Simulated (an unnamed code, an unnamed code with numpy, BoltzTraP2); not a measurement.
**KBr: deformation potentials from strained cells**

What does a small strain do to the gap and valleys of KBr? The cell was relaxed beforehand at this level; its volume lies 10.0 % under that of the starting entry.

Calculated with the unnamed code; DFT LDA, scalar-relativistic, plane waves, PAW.

Report form: the programs' logs are mostly left out.

## 1. Starting point

It takes space group Fm-3m (No. 225, cubic). The conventional cell has a = 6.375 Å, b = 6.375 Å, c = 6.375 Å, α = 90.00°, β = 90.00°, γ = 90.00°. K has 6 Br at 3.19 Å nearest. Br has 6 K at 3.19 Å nearest. Farther neighbours and most contacts between anions are not listed.

Coordinates:

```cif
data_structure
_symmetry_space_group_name_H-M 'Fm-3m'
_symmetry_Int_Tables_number 225
_cell_length_a 6.3751
_cell_length_b 6.3751
_cell_length_c 6.3751
_cell_angle_alpha 90.000
_cell_angle_beta 90.000
_cell_angle_gamma 90.000
_cell_volume 259.10
loop_
_atom_site_label
_atom_site_type_symbol
_atom_site_symmetry_multiplicity
_atom_site_Wyckoff_symbol
_atom_site_fract_x
_atom_site_fract_y
_atom_site_fract_z
_atom_site_occupancy
K1 K 4 a 0.00000 0.00000 0.00000 1
Br1 Br 4 b 0.50000 0.00000 0.00000 1
```

## 2. Tighter thresholds

The runs that follow take small differences, which need a base closer to rest than an ordinary relaxation gives.

The input, input.yaml:

```yaml
crystal:
  lattice:
    - [0.0, 3.1875607708, 3.1875607708]
    - [3.1875607708, 0.0, 3.1875607708]
    - [3.1875607708, 3.1875607708, 0.0]
  atoms:
    - { symbol: K, position: [0.0, 0.0, 0.0] }
    - { symbol: Br, position: [0.5, 0.5, 0.5] }
kpoints:
  mp_grid: { grid: [6, 6, 6] }
hamiltonian:
  xc: lda
scf:
  occupations: { method: fixed }
output:
  forces: true
  stress: true
  eigenvalues: true
relax:
  adjacent_minimum: "off"
  f_tol: 0.001
  max_steps: 60
  cell: { stress_tol: 0.01 }
```

The run is started by

```bash
dft run input.yaml --threads 2 --pin off --max-ram 5120MiB --backend cpu --events-out ev --progress --plain --runs-dir out
```

The job ended after 1.5 s (2 threads of Intel Xeon Platinum 8488C (Sapphire Rapids), shared host; peak memory 0.36 GiB; 2.8 s of CPU time).

Little changed from the start: no atom moved by 0.005 Å and no cell edge by 0.1 %.

This step gave:

- free energy: -4193.6379 eV
- pressure: 1.01e-4 GPa
- energy per atom: -2096.8190 eV
- volume per atom: 32.33 Å³
- VBM k: 0, 0, 0
- CBM k: 0, 0, 0
- gap on the ground-state mesh: 4.321 eV
- direct gap on the ground-state mesh: 4.321 eV

## 3. Curvature at the band edges

Central differences along 13 directions give the curvature at each extremum. Two step lengths are used, which the caption names.

The input, input.yaml:

```yaml
crystal:
  lattice:
    - [0.0, 3.1858006224, 3.1858006224]
    - [3.1858006224, 0.0, 3.1858006224]
    - [3.1858006224, 3.1858006224, 0.0]
  atoms:
    - { symbol: K, position: [0.0, 0.0, 0.0] }
    - { symbol: Br, position: [0.5, 0.5, 0.5] }
kpoints:
  mp_grid: { grid: [6, 6, 6] }
hamiltonian:
  xc: lda
scf:
  occupations: { method: gaussian, width: 0.01 }
  n_extra_bands: 8
output:
  eigenvalues: true
  eigenstates:
    kpoints:
      - [0.0, 0.0, 0.0]
      - [0.0, 0.004056287, 0.004056287]
      - [0.004056287, 0.0, 0.004056287]
      - [0.004056287, 0.004056287, 0.0]
      - [0.002868228, 0.002868228, 0.005736457]
      - [-0.002868228, 0.002868228, 0.0]
      - [0.002868228, 0.005736457, 0.002868228]
      - [-0.002868228, 0.0, 0.002868228]
      [... 98 more points cut here ...]
checkpoint:
  read: start.run
  write: ck
  compress: false
  write_wavefunctions: false
  write_every: 100000
```

Run time: 1.6 s. Hardware: 2 threads; peak memory 0.37 GiB; 3 s of CPU time.

Numbers from this step:

```yaml
gap: 4.321 eV
least_direct_gap_at_the_extrema: 4.321 eV
```

Principal masses from central differences at 0.008 and 0.03 1/Å; none where several bands meet, where no mass tensor could be fitted or where the gap at the point is too small for a parabola. Band extrema:

| band | point | k1 | k2 | k3 | valleys in the zone | degeneracy | E - E_VBM (eV) | direct gap there (eV) | m1 (m_e) | m2 (m_e) | m3 (m_e) | DOS mass of one valley (m_e) | conductivity mass (m_e) | non-parabolicity (1/eV) |
| --- | --- | --- | --- | --- | --- | --- | --- | --- | --- | --- | --- | --- | --- | --- |
| conduction | Γ | 0 | 0 | 0 | 1 | 1 | 4.321 | 4.321 | 0.343 | 0.343 | 0.343 | 0.343 | 0.343 | - |
| valence | Γ | 0 | 0 | 0 | 1 | 3 | 0 | 4.321 | - | - | - | - | - | - |

The refined gap is 4.321 eV, within a few meV of the value on the ground-state mesh. The valence top is threefold here, which spin–orbit coupling would split.

## 4. Strained cell: uniform, +0.5 %

Uniform scaling of the cell gives the volume potentials and the stiffness against it.

The cell differs from the one that the last finished run ended in (a 4.505 → 4.528 Å, b 4.505 → 4.528 Å, c 4.505 → 4.528 Å).

input.yaml, the sections that differ from step 3:

```yaml
crystal:
  lattice:
    - [0.0, 3.2017296256, 3.2017296256]
    - [3.2017296256, 0.0, 3.2017296256]
    - [3.2017296256, 3.2017296256, 0.0]
  atoms:
    - { symbol: K, position: [0.0, 0.0, 0.0] }
    - { symbol: Br, position: [0.5, 0.5, 0.5] }
output:
  forces: true
  stress: true
  eigenvalues: true
  eigenstates: { kpoints: [[0.0, 0.0, 0.0], [0.0, 0.0, 0.0]] }
  write_potential: true
  volumetric_format: npy
# kpoints, hamiltonian, scf: as in step 3
# checkpoint: removed
```

It took 0.59 s on 2 threads; peak memory 0.34 GiB; 1 s of CPU time.

From the run's Fermi level; bands 1 to 8 are filled. Levels at the listed points:

| k1 | k2 | k3 | band 6 (eV) | band 7 (eV) | band 8 (eV) | band 9 (eV) | band 10 (eV) | band 11 (eV) |
| --- | --- | --- | --- | --- | --- | --- | --- | --- |
| 0 | 0 | 0 | -2.139 | -2.139 | -2.139 | 2.139 | 5.217 | 5.217 |
| 0 | 0 | 0 | -2.139 | -2.139 | -2.139 | 2.139 | 5.217 | 5.217 |

The pressure is -0.29 GPa.

The run ends at a pressure of -0.29 GPa.

## 5. Strained cell: uniform, -0.5 %

The opposite sign, so that central differences cancel the even orders.

The cell differs from the one that the last finished run ended in (a 4.528 → 4.483 Å, b 4.528 → 4.483 Å, c 4.528 → 4.483 Å).

input.yaml, the sections that differ from step 4:

```yaml
crystal:
  lattice:
    - [0.0, 3.1698716193, 3.1698716193]
    - [3.1698716193, 0.0, 3.1698716193]
    - [3.1698716193, 3.1698716193, 0.0]
  atoms:
    - { symbol: K, position: [0.0, 0.0, 0.0] }
    - { symbol: Br, position: [0.5, 0.5, 0.5] }
# kpoints, hamiltonian, scf, output: as in step 4
```

Wall time 0.58 s (2 threads); peak memory 0.34 GiB; 1 s of CPU time.

From the run's Fermi level; bands 1 to 8 are filled. Levels at the listed points:

| k1 | k2 | k3 | band 6 (eV) | band 7 (eV) | band 8 (eV) | band 9 (eV) | band 10 (eV) | band 11 (eV) |
| --- | --- | --- | --- | --- | --- | --- | --- | --- |
| 0 | 0 | 0 | -2.183 | -2.183 | -2.183 | 2.183 | 5.164 | 5.164 |
| 0 | 0 | 0 | -2.183 | -2.183 | -2.183 | 2.183 | 5.164 | 5.164 |

The pressure is 0.32 GPa.

The run ends at a pressure of 0.32 GPa.

## 6. Strained cell: along z, +0.5 %

A stretch along z lowers the symmetry: it can split degenerate edges and shift valleys on the z axis against those on x and y.

The cell differs from the one that the last finished run ended in (a 4.483 → 4.517 Å, b 4.483 → 4.517 Å, c 4.483 → 4.505 Å).

input.yaml, the sections that differ from step 5:

```yaml
crystal:
  lattice:
    - [0.0, 3.1858006224, 3.2017296256]
    - [3.1858006224, 0.0, 3.2017296256]
    - [3.1858006224, 3.1858006224, 0.0]
  atoms:
    - { symbol: K, position: [0.0, 0.0, 0.0] }
    - { symbol: Br, position: [0.5, 0.5, 0.5] }
# kpoints, hamiltonian, scf, output: as in step 5
```

Elapsed: 0.85 s, on 2 threads; peak memory 0.36 GiB; 1.6 s of CPU time.

From the run's Fermi level; bands 1 to 8 are filled. Levels at the listed points:

| k1 | k2 | k3 | band 6 (eV) | band 7 (eV) | band 8 (eV) | band 9 (eV) | band 10 (eV) | band 11 (eV) |
| --- | --- | --- | --- | --- | --- | --- | --- | --- |
| 0 | 0 | 0 | -2.157 | -2.152 | -2.152 | 2.152 | 5.177 | 5.21 |
| 0 | 0 | 0 | -2.157 | -2.152 | -2.152 | 2.152 | 5.177 | 5.21 |

At this level the gap is 4.30 eV on the k-mesh of the self-consistent run, which can miss the band edges.

## 7. Strained cell: along z, -0.5 %

The same strain reversed: the difference of the two runs gives the linear term.

The cell differs from the one that the last finished run ended in (a 4.517 → 4.494 Å, b 4.517 → 4.494 Å, γ 59.8 → 60.2°).

Edit input.yaml of step 6 so:

```diff
@@ -2,4 +2,4 @@
   lattice:
-    - [0.0, 3.1858006224, 3.2017296256]
-    - [3.1858006224, 0.0, 3.2017296256]
+    - [0.0, 3.1858006224, 3.1698716193]
+    - [3.1858006224, 0.0, 3.1698716193]
     - [3.1858006224, 3.1858006224, 0.0]
```

Wall time 0.83 s (2 threads); peak memory 0.36 GiB; 1.5 s of CPU time.

From the run's Fermi level; bands 1 to 8 are filled. Levels at the listed points:

| k1 | k2 | k3 | band 6 (eV) | band 7 (eV) | band 8 (eV) | band 9 (eV) | band 10 (eV) | band 11 (eV) |
| --- | --- | --- | --- | --- | --- | --- | --- | --- |
| 0 | 0 | 0 | -2.171 | -2.171 | -2.166 | 2.166 | 5.17 | 5.17 |
| 0 | 0 | 0 | -2.171 | -2.171 | -2.166 | 2.166 | 5.17 | 5.17 |

The run ends at a pressure of 0.10 GPa.

## 8. Strained cell: shear along [111], +0.5 %

A shear along [111] gives the trigonal potential and C44.

The cell differs from the one that the last finished run ended in (a 4.494 → 4.528 Å, b 4.494 → 4.528 Å, c 4.505 → 4.528 Å, α 59.9 → 59.3°, β 59.9 → 59.3°, γ 60.2 → 59.3°).

input.yaml, the sections that differ from step 7:

```yaml
crystal:
  lattice:
    - [0.0318580062, 3.2017296256, 3.2017296256]
    - [3.2017296256, 0.0318580062, 3.2017296256]
    - [3.2017296256, 3.2017296256, 0.0318580062]
  atoms:
    - { symbol: K, position: [0.0, 0.0, 0.0] }
    - { symbol: Br, position: [0.5, 0.5, 0.5] }
# kpoints, hamiltonian, scf, output: as in step 7
```

The job ended after 0.88 s (2 threads; peak memory 0.37 GiB; 1.6 s of CPU time).

From the run's Fermi level; bands 1 to 8 are filled. Levels at the listed points:

| k1 | k2 | k3 | band 6 (eV) | band 7 (eV) | band 8 (eV) | band 9 (eV) | band 10 (eV) | band 11 (eV) |
| --- | --- | --- | --- | --- | --- | --- | --- | --- |
| 0 | 0 | 0 | -2.191 | -2.154 | -2.154 | 2.154 | 5.099 | 5.229 |
| 0 | 0 | 0 | -2.191 | -2.154 | -2.154 | 2.154 | 5.099 | 5.229 |

The run ends at a pressure of 0.00 GPa.

## 9. Strained cell: shear along [111], -0.5 %

The cell differs from the one that the last finished run ended in (a 4.528 → 4.483 Å, b 4.528 → 4.483 Å, c 4.528 → 4.483 Å, α 59.3 → 60.7°, β 59.3 → 60.7°, γ 59.3 → 60.7°).

input.yaml, the sections that differ from step 8:

```yaml
crystal:
  lattice:
    - [-0.0318580062, 3.1698716193, 3.1698716193]
    - [3.1698716193, -0.0318580062, 3.1698716193]
    - [3.1698716193, 3.1698716193, -0.0318580062]
  atoms:
    - { symbol: K, position: [0.0, 0.0, 0.0] }
    - { symbol: Br, position: [0.5, 0.5, 0.5] }
# kpoints, hamiltonian, scf, output: as in step 8
```

Elapsed: 0.9 s, on 2 threads; peak memory 0.37 GiB.

From the run's Fermi level; bands 1 to 8 are filled. Levels at the listed points:

| k1 | k2 | k3 | band 6 (eV) | band 7 (eV) | band 8 (eV) | band 9 (eV) | band 10 (eV) | band 11 (eV) |
| --- | --- | --- | --- | --- | --- | --- | --- | --- |
| 0 | 0 | 0 | -2.184 | -2.184 | -2.148 | 2.148 | 5.135 | 5.135 |
| 0 | 0 | 0 | -2.184 | -2.184 | -2.148 | 2.148 | 5.135 | 5.135 |

The run ends at a pressure of 0.00 GPa.

## 10. Deformation potentials

Levels of different cells share no zero. Differences between bands need none; single edges are taken against the potential at the nuclei and a deep semicore band.

This step: DFT LDA, scalar-relativistic, plane waves, PAW (unnamed code with numpy post-processing).

This step gave:

```
bulk modulus                            : 20.3 GPa
conduction volume potential             : -1.233 eV, from the deepest semicore band
valence volume potential                : 1.734 eV, from the deepest semicore band
C11                                     : 50.3 GPa
C12                                     : 5.3 GPa
C44                                     : 5.1 GPa
shear deformation potential b           : -0.343 eV (Bir-Pikus, valence band at Γ)
shear deformation potential d           : -1.398 eV (Bir-Pikus, valence band at Γ)
volume deformation potential of the gap : -2.967 eV, dE_gap/dlnV
pressure coefficient of the gap         : 146.2 meV/GPa
```

Central differences at +-0.005; hydro per unit volume strain; trig: xy = yz = xz; mean over a degenerate set; potential at the nuclei: smooth potential under a Gaussian of 0.2 Å, mean over atoms; neither reference gives absolute potentials. Deformation, by row:

| strain | band | point | kx (Å⁻¹) | ky (Å⁻¹) | kz (Å⁻¹) | dE/d(strain), from the electrostatic potential at the nuclei (eV) | the same from the deepest semicore band (eV) | lowest branch less the mean (eV) | highest branch less the mean (eV) |
| --- | --- | --- | --- | --- | --- | --- | --- | --- | --- |
| hydro | conduction | Γ | 0 | 0 | 0 | -2.13 | -1.233 | - | - |
| hydro | valence | Γ | 0 | 0 | 0 | 0.837 | 1.734 | 0 | 0 |
| zz | conduction | Γ | 0 | 0 | 0 | -2.133 | -1.237 | - | - |
| zz | valence | Γ | 0 | 0 | 0 | 0.832 | 1.728 | -0.687 | 0.343 |
| trig | conduction | Γ | 0 | 0 | 0 | -0.011 | -0.007 | - | - |
| trig | valence | Γ | 0 | 0 | 0 | -0.005 | -0.002 | -4.844 | 2.422 |

One per cent more volume, by uniform scaling, moves the gap of 4.32 eV by -30 meV.

## 11. Results

```yaml
bulk_modulus: 20.3 GPa
conduction_volume_potential: -1.233 eV, from the deepest semicore band
valence_volume_potential: 1.734 eV, from the deepest semicore band
c11: 50.3 GPa
c12: 5.3 GPa
c44: 5.1 GPa
shear_deformation_potential_b: -0.343 eV (Bir-Pikus, valence band at Γ)
shear_deformation_potential_d: -1.398 eV (Bir-Pikus, valence band at Γ)
volume_deformation_potential_of_the_gap: -2.967 eV, dE_gap/dlnV
pressure_coefficient_of_the_gap: 146.2 meV/GPa
```

What this shows: The gap changes by -2.97 eV per unit of uniform volume strain, and by 146 meV per GPa of hydrostatic pressure. Uniform shrinking of the cell opens the gap. Differences between bands need no reference. Shifts of a single edge depend on the reference, and neither one used here is absolute. Spin–orbit coupling is left out, which can shift and split bands of the heavier elements.

[Launcher and loader lines and one remark on files are left out of these logs.]

[Logs are printed without paths, hosts, clocks, repeated set-up lines and the standing remarks that a program may print on its own settings, such as how far it seeks lower states.]

[Hosts, paths, dates, database ids (printed as entryN), source tags and the programs' standing remarks are cut or masked in the printed files.]
